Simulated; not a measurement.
## HfSiO4 (Hafnon): band gap by G0W0 on PBE

Aim: the quasiparticle gap of HfSiO4 (Hafnon), starting from PBE.

Main program and level: unnamed code; PBE, then G0W0 on it, plane waves, PAW.

### 1. Set-up

It takes space group I4_1/amd (No. 141, tetragonal). Conventional cell: a = 6.572 Å, b = 6.572 Å, c = 5.963 Å, α = 90.00°, β = 90.00°, γ = 90.00°. Nearest to Hf lie 8 O at 2.11 to 2.26 Å. Nearest to Si lie 4 O at 1.62 Å. Nearest to O lie 1 Si at 1.62 Å and 2 Hf at 2.11 to 2.26 Å. Farther neighbours and most contacts between anions are not listed.

The cell and positions come from the Crystallography Open Database and are kept as given unless a step says otherwise. Spin-orbit coupling is left out unless a step names it.

### 2. The PBE band structure

Levels along a band path and on the mesh show where this functional puts the band edges.

This step: DFT, PBE, plane waves, PAW; PAW set soft_1.

input.yaml

```yaml
crystal:
  lattice:
    - [-3.28625, 3.28625, 2.9816]
    - [3.28625, -3.28625, 2.9816]
    - [3.28625, 3.28625, -2.9816]
  atoms:
    - { symbol: Hf, position: [0.75, 0.25, 0.5] }
    - { symbol: Hf, position: [0.0, 0.0, 0.0] }
    - { symbol: Si, position: [0.25, 0.75, 0.5] }
    - { symbol: Si, position: [0.5, 0.5, 0.0] }
    - { symbol: O, position: [0.1353, 0.3198, 0.8155] }
    - { symbol: O, position: [0.0698, 0.7543, 0.6845] }
    - { symbol: O, position: [0.5043, 0.3198, 0.1845] }
    - { symbol: O, position: [0.0698, 0.3853, 0.3155] }
    - { symbol: O, position: [0.6147, 0.9302, 0.6845] }
    - { symbol: O, position: [0.6802, 0.8647, 0.1845] }
    - { symbol: O, position: [0.2457, 0.9302, 0.3155] }
    - { symbol: O, position: [0.6802, 0.4957, 0.8155] }
kpoints:
  mp_grid: { grid: [6, 6, 6] }
  band_path:
    path:
      - [[0.0, 0.0, 0.0], [0.0, 0.0, 0.5], [-0.5, 0.5, 0.5], [0.0, 0.0, 0.0], [0.4557963, 0.4557963, -0.4557963]]
      - [[-0.4557963, 0.5442037, 0.4557963], [-0.5, 0.5, 0.5]]
      - [[0.0, 0.0, 0.5], [0.25, 0.25, 0.25], [0.0, 0.5, 0.0], [0.0, 0.0, 0.0]]
    npoints: 10
hamiltonian:
  xc: pbe
  pseudopotentials: { kind: paw, paw: { folder: soft_1 } }
scf:
  occupations: { method: fermi_dirac, width: 0.02 }
  n_extra_bands: 8
output:
  eigenvalues: true
  forces: true
  stress: true
  write_density: true
  write_potential: true
  elf: true
  volumetric_format: npy
```

The run is started by

```bash
dft run input.yaml --threads 4 --pin off --max-ram 138240MiB --backend cuda --events-out ev --progress --plain --runs-dir out --devices 1 --max-vram 26GiB
```

Numbers of over 12 decimals in the logs are rounded to 6 here.

What it wrote:

```text
scf.n_extra_bands = 8 over 54 filled bands (N_el = 108.0): the run solves 62 bands
GPUs: using 1 of 1 available (devices: 1).
Engine: dft, x86_64-unknown-linux-gnu
Pseudopotentials: kind: paw
Pseudopotential: Hf, paw, valence charge 26, recommended cutoff 420 eV (normal), soft_1/Hf.paw
Pseudopotential: Si, paw, valence charge 4, recommended cutoff 420 eV (normal), soft_1/Si.paw
Pseudopotential: O, paw, valence charge 6, recommended cutoff 420 eV (normal), soft_1/O.paw
Functional definition: PBE
  parameter kappa = 0.804
  parameter beta = 0.066725
  exchange = pbe_x(kappa = kappa, mu = beta*pi^2/3)
  correlation = pbe_c(beta = beta)
device memory: the entry about to start is reckoned to put 3.3 GiB on a device that reports 47.3 GiB free (of which the cap on the GPU budget leaves the run 26.0 GiB)
GPU FFT provider: cuFFT
GPU libraries: cuBLAS 13.8.2, cuFFT 12.4.0, cuSOLVER 12.3.4
Crystal: 12 atoms, lattice volume = 128.798 Å³
Basis set: ecut = 420 eV, 2513 PW (Γ), exchange–correlation on 80×80×80 points (8 copies of the dense FFT grid, shifted against one another)
Bands: 62, of which v1, the nominal top of the filled ones, is band 54 counted from 1 (53 counted from 0)
Symmetry: 16 space group operations
Space group: I41/amd (ITA 141), of the structure as read, at distance tolerance 5.1e-5 Å
k-points: 30 of 216
Non-local potential: Hf, projectors of the file, l = 0: 3, l = 1: 2, l = 2: 2, l = 3: 3
Non-local potential: Si, projectors of the file, l = 0: 2, l = 1: 2, l = 2: 1
Non-local potential: O, projectors of the file, l = 0: 2, l = 1: 2, l = 2: 1
PAW form: soft (Blöchl's): semilocal exchange-correlation on the pseudo side does not see the compensation charge
PAW one-centre angular grid: Hf, 590 points (default); XC on 64 Gauss nodes
PAW one-centre angular grid: Si, 110 points (default); XC on 64 Gauss nodes
PAW one-centre angular grid: O, 110 points (default); XC on 64 Gauss nodes
Initial density: superposition of atomic densities (chi_scale 0.1, normalization cell, long waves kept (reshape's long-wave potential 0.03 eV rms))
Initial wavefunctions: pseudopotential atomic-orbital guess
GPU buffer pool allocated for 64000 grid points (all kernels)
GPU transforms: local potential and band sums: pruned to the plane-wave sphere, on 40×40×40
Functional: x = pbe(κ = 0.804, μ = 0.219515), c = pbe(β = 0.066725)
SCF iter   1: F=—  HF=-37280.945687 eV  |F-HF|=—  |Δ(HF+E_count)|=         —  Δρ=1.11e-1  dr2=2.33e1  ethr=3.10e-3  ⟨swp⟩=6.0  Hψ=7428  notcnv=0
preconditioner: auto → Resta (q_TF=auto, 2.649 Å⁻¹)  ε∞=5.4  [insulator: Δε(μ)=3.453 eV  Ē_g=14.882 eV  σ=0.020 eV  W_gap=1.00  n_scr=42 (ndim 8)  ℏωp=31.4 eV  f_vac=0.000  D(μ)=0.00/eV (n_scr^D=0)  ε∞_Penn≈5.4]
SCF iter   2: F=—  HF=-37275.051820 eV  |F-HF|=—  |Δ(HF+E_count)|=    5.89e0  Δρ=5.20e-2  dr2=4.86e0  ethr=3.10e-3  ⟨swp⟩=3.0  Hψ=4020  notcnv=0  defer=120
SCF iter   3: F=—  HF=-37273.741101 eV  |F-HF|=—  |Δ(HF+E_count)|=    1.31e0  Δρ=2.44e-2  dr2=7.38e-1  ethr=3.10e-3  ⟨swp⟩=2.8  Hψ=3364  notcnv=0  defer=120
SCF iter   4: F=—  HF=-37273.312091 eV  |F-HF|=—  |Δ(HF+E_count)|=   4.29e-1  Δρ=1.07e-2  dr2=1.02e-1  ethr=6.84e-4  ⟨swp⟩=4.5  Hψ=4213  notcnv=0  defer=60
SCF iter   5: F=—  HF=-37273.373891 eV  |F-HF|=—  |Δ(HF+E_count)|=   6.18e-2  Δρ=3.22e-3  dr2=1.41e-2  ethr=9.40e-5  ⟨swp⟩=2.3  Hψ=3970  notcnv=0  defer=60
SCF iter   6: F=—  HF=-37273.374536 eV  |F-HF|=—  |Δ(HF+E_count)|=   6.45e-4  Δρ=1.81e-3  dr2=2.63e-3  ethr=1.31e-5  ⟨swp⟩=2.5  Hψ=3617  notcnv=0  defer=60
SCF iter   7: F=—  HF=-37273.374104 eV  |F-HF|=—  |Δ(HF+E_count)|=   4.32e-4  Δρ=6.09e-4  dr2=5.15e-4  ethr=2.43e-6  ⟨swp⟩=2.0  Hψ=3520  notcnv=0  defer=60
SCF iter   8: F=—  HF=-37273.374948 eV  |F-HF|=—  |Δ(HF+E_count)|=   8.44e-4  Δρ=9.89e-5  dr2=1.45e-5  ethr=4.76e-7  ⟨swp⟩=2.0  Hψ=3438  notcnv=0  defer=60
SCF iter   9: F=—  HF=-37273.374834 eV  |F-HF|=—  |Δ(HF+E_count)|=   1.14e-4  Δρ=4.07e-5  dr2=2.13e-6  ethr=1.34e-8  ⟨swp⟩=2.0  Hψ=3420  notcnv=0  defer=60
SCF iter  10: F=-37273.374834 eV  HF=-37273.374834 eV  |F-HF|=1.17e-8  |Δ(HF+E_count)|=   1.54e-7  Δρ=4.34e-6  dr2=2.65e-8  ethr=9.26e-11  ⟨swp⟩=16.5  Hψ=18772  notcnv=0
SCF 1 converged in 10 iterations: F = -37273.374834 eV  dr2 = 2.65e-8
  greatest PAW one-centre occupation: 0.999 electrons in one spin orbital (limit 2), on the Hf atom at site 1 (counted from 0), in its partial waves of l = 0
device memory: the entry about to start is reckoned to put 8.4 GiB on a device that reports 47.3 GiB free (of which the cap on the GPU budget leaves the run 26.0 GiB)
NSCF: frozen V_eff on 83 k-points, pencils in batches of 32, up to order 276
SCF converged after 10 iterations
Free energy (F): -37273.374834 eV
Harris-Foulkes:  -37273.374834 eV  (|F-HF|=1.17e-8)
Internal energy: -37273.374834 eV  (E = F + TS)
E sigma→0 (E₀):  -37273.374834 eV
Fermi energy:    12.151912 eV
--- Per-component energies (eV) ---
  E_band       = -274.578799
  E_kinetic    = 2265.709074
  E_local      = -18426.298825  (includes V_loc(G=0)·N_el)
  E_nonlocal   = 593.294617
  E_hartree    = 8558.107441
  E_xc         = -1223.114969
  E_vxc        = -1342.096393  (∫ρ·V_xc dr)
  E_paw        = -17729.667052  (= ΣΔE_a)
  E_vpaw       = -481.395263  (= ΣTr[D̂ρ^β])
  E_aug_tail   = 0.006530  (compensation charges beyond the density's cutoff)
  E_ewald      = -11311.411650
  E_smearing   = -0.000000  (= −TS)
  E_closure    = 0.000000  (closes the sum)
  Σ components = -37273.374834   (vs F -37273.374834, Δ=0.00e0)
--- Forces (eV/Å), atoms counted from 1 ---
  atom   1  Hf     0.00000000     0.00000000     0.00000000
  atom   2  Hf    -0.00000000     0.00000000    -0.00000000
  atom   3  Si    -0.00000000     0.00000000    -0.00000000
  atom   4  Si     0.00000000     0.00000000     0.00000000
  atom   5  O     -0.00000000    -0.27727298    -0.19913121
  atom   6  O      0.27727298    -0.00000000    -0.19913121
  atom   7  O     -0.00000000     0.27727298    -0.19913121
  atom   8  O     -0.27727298    -0.00000000    -0.19913121
  atom   9  O      0.00000000     0.27727298     0.19913121
  atom  10  O      0.27727298    -0.00000000     0.19913121
  atom  11  O      0.00000000    -0.27727298     0.19913121
  atom  12  O     -0.27727298     0.00000000     0.19913121
  max |Σ_I F_I| component: 5.65e-17 eV/Å
--- Stress (GPa, compression-positive) ---
        7.341788       0.000000       0.000000
        0.000000       7.341788      -0.000000
        0.000000      -0.000000       8.140630
  P = ⅓ Tr σ = 7.6081 GPa (76.081 kbar)
--- Band table (eV; the first three rows and the last of 30) ---
  k-point 0: bands = [... 50 lower, 8.8815, 8.8815, 8.8968, 9.4424, 15.2888, 15.5598, 15.7007, 15.7423, ... 4 higher]
  k-point 1: bands = [... 50 lower, 8.6705, 8.7622, 8.9119, 9.3267, 15.1863, 15.3293, 15.6575, 15.7204, ... 4 higher]
  k-point 2: bands = [... 50 lower, 8.5878, 8.6856, 8.8505, 9.0562, 15.0131, 15.0142, 15.7256, 15.7801, ... 4 higher]
  k-point 29: bands = [... 50 lower, 8.3619, 8.3619, 8.5819, 8.5819, 15.7489, 15.7489, 16.1382, 16.1382, ... 4 higher]
```

Wall time 8.8 s (1 × NVIDIA H100 80GB HBM3 (shared by 3 runs) with 4 threads of AMD EPYC 7R13 (Zen 3), shared host); peak memory 1 GiB.

Numbers from this step:

```
pressure             : 7.608 GPa
filled bands         : 54
gap                  : 5.453 eV
valence top at       : k = (0.046, 0.046, -0.046)
conduction bottom at : k = (0.200, 0.300, 0.200)
least direct gap     : 5.818 eV
```

Over mesh and path the gap is 5.453 eV, from k = (0.046, 0.046, -0.046) to k = (0.200, 0.300, 0.200). The least direct gap found is 5.818 eV, at k = (0.167, 0.167, 0.167). On the 6×6×6 mesh alone the same run gives 5.467 eV, so that mesh misses an edge of PBE: 5.467 − 5.453 = +0.014 eV. The pressure in this cell is 8 GPa; the cell is kept.

Electronic bands along the path, in eV, zero at the top of the highest nominally filled band:

```csv
point,band 51,band 52,band 53,band 54,band 55,band 56,band 57,band 58
Γ,-0.56,-0.56,-0.55,0.00,5.85,6.12,6.26,6.30
halfway,-0.83,-0.71,-0.56,-0.24,5.66,5.71,6.22,6.29
X,-0.91,-0.91,-0.58,-0.58,5.47,5.47,6.59,6.59
halfway,-1.07,-1.07,-0.74,-0.74,5.87,5.87,6.69,6.69
M,-1.08,-1.08,-0.86,-0.86,6.31,6.31,6.70,6.70
halfway,-0.87,-0.74,-0.58,-0.55,5.77,5.81,6.22,6.60
Γ,-0.56,-0.56,-0.55,0.00,5.85,6.12,6.26,6.30
halfway,-0.92,-0.28,-0.28,-0.18,5.91,6.42,6.50,6.50
Z,-1.02,-1.02,-0.81,-0.81,6.22,6.39,6.59,6.80
jump to Z0,-1.02,-1.02,-0.81,-0.81,6.22,6.39,6.59,6.80
halfway,-1.06,-1.06,-0.85,-0.85,6.26,6.35,6.64,6.76
M,-1.08,-1.08,-0.86,-0.86,6.31,6.31,6.70,6.70
jump to X,-0.91,-0.91,-0.58,-0.58,5.47,5.47,6.59,6.59
halfway,-0.96,-0.96,-0.53,-0.53,5.46,5.46,6.70,6.70
P,-1.12,-1.12,-0.50,-0.50,5.47,5.47,6.81,6.81
halfway,-1.00,-0.76,-0.48,-0.31,5.54,5.71,6.70,6.78
N,-0.93,-0.82,-0.26,-0.19,5.73,5.88,6.64,6.81
halfway,-0.69,-0.58,-0.35,-0.11,5.75,5.99,6.29,6.56
Γ,-0.56,-0.56,-0.55,0.00,5.85,6.12,6.26,6.30
```

ELF in the ac plane of the conventional cell at fractional y = 0.000, with atoms of Hf and Si and O within 0.2 Å of it. It is the smooth field of the valence electrons, not physical close to the nuclei.

Values, 9 rows by 16 columns, each cell a mean:
```
0.80 0.65 0.21 0.21 0.49 0.58 0.43 0.26 0.22 0.33 0.55 0.55 0.34 0.14 0.48 0.77
0.23 0.34 0.55 0.55 0.33 0.13 0.49 0.76 0.80 0.65 0.20 0.23 0.49 0.58 0.42 0.24
0.26 0.69 0.64 0.60 0.77 0.34 0.55 0.82 0.84 0.72 0.31 0.64 0.70 0.56 0.75 0.44
0.28 0.71 0.77 0.71 0.71 0.31 0.14 0.32 0.36 0.22 0.16 0.59 0.75 0.72 0.78 0.46
0.24 0.24 0.42 0.38 0.19 0.07 0.09 0.12 0.13 0.10 0.06 0.11 0.31 0.43 0.33 0.20
0.19 0.18 0.12 0.05 0.03 0.09 0.16 0.19 0.19 0.18 0.12 0.05 0.03 0.08 0.16 0.19
0.13 0.10 0.06 0.12 0.31 0.43 0.33 0.20 0.24 0.25 0.43 0.37 0.19 0.06 0.09 0.12
0.36 0.21 0.16 0.59 0.74 0.72 0.79 0.45 0.28 0.71 0.76 0.72 0.71 0.30 0.15 0.32
0.84 0.72 0.30 0.64 0.70 0.56 0.74 0.44 0.26 0.69 0.65 0.59 0.76 0.35 0.55 0.82
```
Columns run along a (6.6 Å), rows up along c (6.0 Å), edges of the conventional cell, whose origin can differ from the input's. Atoms in or near the plane, at fractional coordinates: Hf at (0.50, 0.75), Hf at (0.00, 0.00), Si at (0.50, 0.25), Si at (0.00, 0.50), O at (0.68, 0.07), O at (0.32, 0.07), O at (0.18, 0.68), O at (0.82, 0.68).

Valence density in the ac plane of the conventional cell at fractional y = 0.000, with atoms of Hf and Si and O within 0.2 Å of it. It is the smooth field of the valence electrons, not physical close to the nuclei.

Ten steps, logarithmic in the rise over the least value, from '_' (0 e/Å³) to '@' (45 e/Å³), each cell a mean:
```
@@**::....::::........::::::....++%%
++--..____......::--::....____..::==
..........__..--**##++::__..........
__..--==--....++@@@@##--..::==--::..
..::++**++::::++%%@@**::::==**++--..
..::==++==::..::==++--....--++++--..
..::----::..____......____::----::..
__........__________________......__
__________________..________________
..______________....______________..
..________________________________..
______________________..____________
________..::::::..__..::::..________
--::__..--====--....::====--::__..::
##++::::==**++--....::++**++::..--**
@@##--..--++++--....::==++==::::++@@
```
Columns run along a (6.6 Å), rows up along c (6.0 Å), edges of the conventional cell, whose origin can differ from the input's. Atoms in or near the plane, at fractional coordinates: Hf at (0.50, 0.75), Hf at (0.00, 0.00), Si at (0.50, 0.25), Si at (0.00, 0.50), O at (0.68, 0.07), O at (0.32, 0.07), O at (0.18, 0.68), O at (0.82, 0.68).

[end of part 1 of 3]

[Paths, hosts, dates, memory and timing lines, banners, echoed tables and standing remarks are left out of the program output.]

[Logs are printed without paths, hosts, clocks, repeated set-up lines and the standing remarks that a program may print on its own settings, such as how far it seeks lower states.]

[Runs of the session that timed out or met a known fault of the program may be left out.]

[Cells called generated may have been cut or substituted from an entry of the Crystallography Open Database or the Materials Project.]

[Hosts, paths, dates, database ids (printed as entryN), source tags and the programs' standing remarks are cut or masked in the printed files.]

[Where an RPA ε∞ is given, it is that of the G0W0 mesh and is not shown converged in it. Names of k-points follow the symmetry that the program found, which can be lower than the space group named. Band edges on a path are those of the sampled points; other points can move an edge, and change direct to indirect where valleys lie close.]

[Hybrid gaps are those of their k-mesh and are not shown converged in it.]
